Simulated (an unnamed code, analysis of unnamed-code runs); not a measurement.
## K2TiF6 (P-3m1):K_i (6-fold void), thermodynamic levels from a 54-atom cell

Charge states of K_i (6-fold void) in K2TiF6 (P-3m1), set against the band edges. Model: a cell of 54 host atoms with 1 K put in.

Program: the unnamed code. Level of theory: place-levels on r2SCAN runs: charge-transition levels and formation energies with image-charge correction and potential alignment at the atomic sites; PAW set soft_1. Results are calculated unless marked as measured.

### 1. Starting point

The cell holds 55 atoms: 13 K, 6 Ti and 36 F. Cell: a = 9.876 Å, b = 9.876 Å, c = 9.207 Å, α = 90.0°, β = 90.0°, γ = 120.0°. It derives from K2TiF6 (space group P-3m1). Nearest the centre at fractional (0.000, 1.000, 0.250): K55 at 0.00 Å, F19 at 2.00 Å, F18 at 2.00 Å, F13 at 2.00 Å, F25 at 2.00 Å, F24 at 2.00 Å, F10 at 2.00 Å, Ti7 at 2.30 Å.

As a file:

```xyz
55
Lattice="8.5531 4.9381 0.0000 -8.5531 4.9381 0.0000 0.0000 0.0000 9.2071" Properties=species:S:1:pos:R:3 pbc="T T T"
K    -5.7020    3.2921    3.2239
K     0.0000    3.2921    3.2239
K     5.7020    3.2921    3.2239
K    -2.8510    1.6460    1.3797
K     2.8510    1.6460    1.3797
K     0.0000    6.5842    1.3797
Ti    0.0000    0.0000    0.0000
Ti   -2.8510    4.9381    0.0000
Ti    2.8510    4.9381    0.0000
F     1.3483    0.7784    3.5605
F    -1.5027    5.7166    3.5605
F     4.1993    5.7166    3.5605
F    -1.3483    0.7784    3.5605
F    -4.1993    5.7166    3.5605
F     1.5027    5.7166    3.5605
F    -2.8510    3.3812    3.5605
F     2.8510    3.3812    3.5605
F     0.0000    8.3193    3.5605
F     0.0000    1.5569    1.0431
F    -2.8510    6.4950    1.0431
F     2.8510    6.4950    1.0431
F    -4.1993    4.1597    1.0431
F     1.5027    4.1597    1.0431
F     7.2048    4.1597    1.0431
F    -7.2048    4.1597    1.0431
F    -1.5027    4.1597    1.0431
F     4.1993    4.1597    1.0431
K    -5.7020    3.2921    7.8275
K     0.0000    3.2921    7.8275
K     5.7020    3.2921    7.8275
K    -2.8510    1.6460    5.9832
K     2.8510    1.6460    5.9832
K     0.0000    6.5842    5.9832
Ti    0.0000    0.0000    4.6036
Ti   -2.8510    4.9381    4.6036
Ti    2.8510    4.9381    4.6036
F     1.3483    0.7784    8.1640
F    -1.5027    5.7166    8.1640
F     4.1993    5.7166    8.1640
F    -1.3483    0.7784    8.1640
F    -4.1993    5.7166    8.1640
F     1.5027    5.7166    8.1640
F    -2.8510    3.3812    8.1640
F     2.8510    3.3812    8.1640
F     0.0000    8.3193    8.1640
F     0.0000    1.5569    5.6467
F    -2.8510    6.4950    5.6467
F     2.8510    6.4950    5.6467
F    -4.1993    4.1597    5.6467
F     1.5027    4.1597    5.6467
F     7.2048    4.1597    5.6467
F    -7.2048    4.1597    5.6467
F    -1.5027    4.1597    5.6467
F     4.1993    4.1597    5.6467
K    -8.5531    4.9381    2.3018
```

Known beforehand: the electronic dielectric constant, (2.35, 2.35, 2.30), and the static one, (9.48, 9.48, 10.72), from a response run on this crystal (DFPT, PBEsol) at that run's own cell.

The cell's shortest repeat is 9.2 Å.

### 2. What was run first

Levels follow from differences of total energies between charge states, each relaxed by itself.

Random displacements of about 0.05 Å break the site symmetry at the start, so that the relaxation can reach a distorted minimum if there is one. Forces are taken at the zone centre alone. The cell holds 1 electron more than the neutral one, with a uniform background that keeps it neutral on the whole.

The sampling was tested on the host first: at the k-points planned (1x1x1 Gamma-centred) its energy lies 0.001 eV an atom from the dense-mesh value, under the bound of 0.02 eV set for this test; that bounds the host's error, not the defect's.

One of the inputs; charge, spin and start change from state to state.

qm1.relax_smeared/input.yaml reads:

```yaml
crystal:
  lattice:
    - [8.55307385, 4.93811949, 0.0]
    - [-8.55307385, 4.93811949, 0.0]
    - [0.0, 0.0, 4.60356308]
  atoms:
    - { symbol: K, position: [0.0, 0.66666667, 0.70030452] }
    - { symbol: K, position: [0.33333333, 0.33333333, 0.70030452] }
    - { symbol: K, position: [0.66666667, 0.0, 0.70030452] }
    - { symbol: K, position: [0.0, 0.33333333, 0.29969548] }
    - { symbol: K, position: [0.33333333, 0.0, 0.29969548] }
    - { symbol: K, position: [0.66666667, 0.66666667, 0.29969548] }
    - { symbol: Ti, position: [0.0, 0.0, 0.0] }
    - { symbol: Ti, position: [0.33333333, 0.66666667, 0.0] }
    - { symbol: Ti, position: [0.66666667, 0.33333333, 0.0] }
    - { symbol: F, position: [0.15764019, 0.0, 0.77341388] }
    - { symbol: F, position: [0.49097353, 0.66666667, 0.77341388] }
    - { symbol: F, position: [0.82430686, 0.33333333, 0.77341388] }
    - { symbol: F, position: [0.0, 0.15764019, 0.77341388] }
    - { symbol: F, position: [0.33333333, 0.82430686, 0.77341388] }
    - { symbol: F, position: [0.66666667, 0.49097353, 0.77341388] }
    - { symbol: F, position: [0.17569314, 0.50902647, 0.77341388] }
    - { symbol: F, position: [0.50902647, 0.17569314, 0.77341388] }
    - { symbol: F, position: [0.84235981, 0.84235981, 0.77341388] }
    - { symbol: F, position: [0.15764019, 0.15764019, 0.22658612] }
    - { symbol: F, position: [0.49097353, 0.82430686, 0.22658612] }
    - { symbol: F, position: [0.82430686, 0.49097353, 0.22658612] }
    - { symbol: F, position: [0.17569314, 0.66666667, 0.22658612] }
    - { symbol: F, position: [0.50902647, 0.33333333, 0.22658612] }
    - { symbol: F, position: [0.84235981, 0.0, 0.22658612] }
    - { symbol: F, position: [0.0, 0.84235981, 0.22658612] }
    - { symbol: F, position: [0.33333333, 0.50902647, 0.22658612] }
    - { symbol: F, position: [0.66666667, 0.17569314, 0.22658612] }
  supercell: [1, 1, 2]
  defects: [{ interstitial: { symbol: K, position: [0.0, 1.0, 0.25] } }]
total_charge: -1
basis:
  ecutwfc: 500
  xc_grid: 2
hamiltonian:
  xc: r2scan
  pseudopotentials: { kind: paw, paw: { folder: soft_1 } }
kpoints:
  mp_grid: { grid: [1, 1, 1] }
scf:
  occupations: { method: fermi_dirac, width: 0.01 }
  max_iter: 80
output:
  forces: true
  charged_corrections: { epsilon: [2.35, 2.35, 2.3], static_epsilon: [9.48, 9.48, 10.72] }
relax:
  f_tol: 0.01
  max_steps: 80
  random_displacement: { amplitude: 0.05, seed: 706 }
checkpoint:
  write: "../qm1.relax_smeared.run"
  compress: false
  write_wavefunctions: true
  write_every: 100000
```

Command:

```sh
$ dft run input.yaml --threads 4 --pin off --max-ram 11304MiB --backend cpu --events-out ev --progress --plain --runs-dir out
```

The run of this state that the levels use, under r2SCAN:

qm1.point/input.yaml reads:

```yaml
crystal:
  checkpoint: "../qm1.relax_smeared.run"
  host: checkpoint
total_charge: -1
basis:
  ecutwfc: 500
  xc_grid: 2
hamiltonian:
  xc: r2scan
  pseudopotentials: { kind: paw, paw: { folder: soft_1 } }
kpoints:
  mp_grid: { grid: [1, 1, 1] }
scf:
  occupations: { method: fermi_dirac, width: 0.01 }
  max_iter: 80
output:
  forces: true
  eigenvalues: true
  charged_corrections:
    epsilon: [2.35, 2.35, 2.3]
    static_epsilon: [9.48, 9.48, 10.72]
    defect_position: [0.0, 1.0, 0.25]
  eigenstates: { localisation: true }
  populations: true
  band_densities: [{ bands: [v1, v1] }, { bands: [c1, c1] }]
  write_density: true
  write_potential: true
  volumetric_format: npy
  elf: true
checkpoint:
  read: "../qm1.relax_smeared.run"
  write: "../qm1.point.run"
  compress: false
  write_wavefunctions: false
  write_every: 100000
```

Command:

```sh
$ dft run input.yaml --threads 4 --pin off --max-ram 11304MiB --backend cpu --events-out ev --progress --plain --runs-dir out
```

Relaxations under r2SCAN at the zone centre alone; times on 4 threads of Arm Neoverse V2, shared host:

```
charge  moment (μB)  occupations    outcome  steps  largest displacement against the far atoms (Å)     time
    −1            0  fermi-dirac  converged     40                                            2.38   14 min
     0            1  fermi-dirac  converged     20                                            1.00  9.7 min
    −1            2  fermi-dirac  converged     14                                            1.07   16 min
```

Single points under r2SCAN at the zone centre alone; times on 4 threads of Arm Neoverse V2, shared host:

```
charge  moment (μB)  occupations    outcome   time
    −1            0  fermi-dirac  converged  7.3 s
     0            1  fermi-dirac  converged   22 s
    −1            2  fermi-dirac  converged   26 s
```

Distances (Å) from K55 to the nearest atoms after relaxation with r2SCAN:

```
charge  moment (μB)      1.      2.      3.      4.      5.      6.
    −1            0  F 2.40  F 2.41  F 2.51  F 2.52  F 2.62  F 2.62
    −1            2  F 2.33  F 2.34  F 2.41  F 2.42  F 2.62  F 2.64
     0            1  F 2.33  F 2.35  F 2.39  F 2.43  F 2.56  F 2.63
```

### 3. Levels against the band edges, r2SCAN

A charged cell interacts with its images and the background, and its potential has another zero than the host's. place-levels removes the first by a point-charge model, screened by the static dielectric constant since the ions have relaxed around the charge, and the second by comparing potentials at atoms far from the defect.

The host is a run of the defect-free crystal in the same cutoffs, grids and k-points, so that basis and sampling errors cancel in part in the differences. Its band edges come from a run of the primitive cell that searches the zone for them. The host is run in a cell of 27 atoms on a matching mesh. Chemical potentials are energies per atom of K (bcc), run with the same functional and cutoff.

levels.point.yaml reads:

```yaml
host:
  run: host.point.run
  levels_from: { run: edges.point.run }
states: [qm1.point.run, q0_M1.point.run, qm1_M2.point.run]
geometry_from:
  qm1.point.run: qm1.relax_smeared.run
  q0_M1.point.run: q0_M1.relax_smeared.run
  qm1_M2.point.run: qm1_M2.relax_smeared.run
  host.point.run: host.relax.run
chemical_potentials:
  K:
    energy: -1542.48138
    dataset: <sha256 of the dataset>
epsilon: [2.35, 2.35, 2.3]
static_epsilon: [9.48, 9.48, 10.72]
vertical:
  - { from: qm1.point.run, to: qm1.point_neutral.run }
  - { from: qm1_M2.point.run, to: qm1_M2.point_neutral.run }
```

Command:

```sh
$ dft place-levels levels.point.yaml -- --threads 4 --pin off --max-ram 11304MiB
```

The job ended after 0.28 s (4 threads of Arm Neoverse V2, shared host).

In doubt: warnings of the run leave room for a lower electronic state (in some of the runs), so energies may not be the lowest and differences between runs may mislead.

Before running: what should come out for the gap of the host and level (0/minus 1)?

Of the charges placed (−1 and 0), the lowest changes at 5.36 eV (0/−1) above the valence top, in a gap of 5.47 eV. A neutral run at a charged structure lies 0.33 eV below the neutral state placed. Unless it holds a band carrier, charge 0 isn't at its lowest here, and with that energy the steps would read (0/−1) 5.69 eV, which can change which charges are lowest. (0/−1) lies nearer to a band edge than the share of the finite-size correction in it (0.39 eV), and that correction holds for a localised charge alone.

| Item | Value |
| --- | --- |
| gap of the host | 5.47 eV (r2SCAN) |
| level (0/minus 1) | 5.36 eV above the valence top |
| lowest of the charges placed, just above the valence top (0.02 eV) | 0 |
| lowest of the charges placed, just below the conduction bottom (0.02 eV) | −1 |
| lowest formation energy at mid-gap of the charges run, elemental references | 1.11 eV |
| standing of these levels | doubtful, see below |

(0/−1) lies 0.11 eV from a band edge, less than the doubt on such levels. Charges above 0 and below −1 were not placed, so these runs say nothing of levels that involve them. States placed: 0 at 1 μB; −1 at 2 μB and 0 μB. Other spin states or structures, where not listed, weren't placed. At charge −1 and 0 the atom put in ends up to 2.4 Å from its starting place, so the name tells the start alone and the levels can join different sites. Keep in mind: sampling at the zone centre alone can move energies of charged and open-shell states by tenths of an eV or more in cells of this size; r2SCAN makes the gap too small and tends to spread out bound carriers; where a gas molecule sets a chemical potential or the host's formation energy, its binding is uncorrected.

[Logs are printed without paths, hosts, clocks, repeated set-up lines and the standing remarks that a program may print on its own settings, such as how far it seeks lower states.]

[Hosts, paths, dates, database ids (printed as entryN), source tags and the programs' standing remarks are cut or masked in the printed files.]

[Where a table of states has a column of steps, it counts the stored structures, which are thinned; the runs took as many ionic steps or more.]

[A defect's name tells the site on which it was built; relaxed atoms can leave that site.]

[For some hosts the program warned that the k-mesh of the response run may be too coarse for force constants and the static dielectric constant; such warnings are not shown here.]
